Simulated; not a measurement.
G0W0 rungs for CaTiO3 (I4/mcm).

It takes space group I4/mcm (No. 140, tetragonal). Conventional cell: a = 5.498 Å, b = 5.498 Å, c = 7.783 Å, α = 90.00°, β = 90.00°, γ = 90.00°. Nearest to Ca lie 12 O at 2.63 to 2.87 Å. Nearest to Ti lie 6 O at 1.95 Å. O has 2 Ti at 1.95 Å and 4 Ca at 2.75 Å nearest. O has 2 Ti at 1.95 Å and 4 Ca at 2.63 to 2.87 Å nearest. Farther neighbours and most contacts between anions are not listed.

```
Ca Ti O
1.0
    -2.74920    2.74920    3.89140
     2.74920   -2.74920    3.89140
     2.74920    2.74920   -3.89140
Ca Ti O
2 2 6
Direct
  0.75000 0.25000 0.50000
  0.25000 0.75000 0.50000
  0.00000 0.00000 0.00000
  0.50000 0.50000 0.00000
  0.25000 0.25000 0.00000
  0.75000 0.75000 0.00000
  0.72840 0.22840 0.95680
  0.22840 0.27160 0.50000
  0.27160 0.77160 0.04320
  0.77160 0.72840 0.50000
```

The cell and positions come from the Crystallography Open Database and are kept as given unless a step says otherwise.

Runs so far (start LDA, hard PAW files, 4×4×4 mesh). Times are wall times on 1 × NVIDIA H100 80GB HBM3 (shared by 3 runs) with 4 threads of AMD EPYC 7R13 (Zen 3), shared host, good to a factor of about two.

| bands summed | cutoff (eV) | gap on the mesh (eV) | time |
| --- | --- | --- | --- |
| 348 | 110 | 3.539 | 30 s |
| 739 | 190 | 3.592 | 70 s |
| 1225 | 270 | 3.633 | 2.2 min |

What should the next rung give, with 2018 bands and screening to 380 eV, and where is the limit?

The error falls about as one over the bands when the cutoff rises with them. A line through the two highest rungs given predicts 3.658 eV; the run gave 3.663 eV, close to it. The two highest rungs put the limit near 3.709 eV, the pair below near 3.696 eV; their difference is a rough measure of what is unsettled in bands and cutoff; the mesh is a separate error.

Gaps are over the mesh's points; an edge off the mesh would be missed. Limits: not at the basis limit.

[Paths, hosts, dates, memory and timing lines, banners, echoed tables and standing remarks are left out of the program output.]

[Logs are printed without paths, hosts, clocks, repeated set-up lines and the standing remarks that a program may print on its own settings, such as how far it seeks lower states.]

[Runs of the session that timed out or met a known fault of the program may be left out.]

[Cells called generated may have been cut or substituted from an entry of the Crystallography Open Database or the Materials Project.]

[Hosts, paths, dates, database ids (printed as entryN), source tags and the programs' standing remarks are cut or masked in the printed files.]
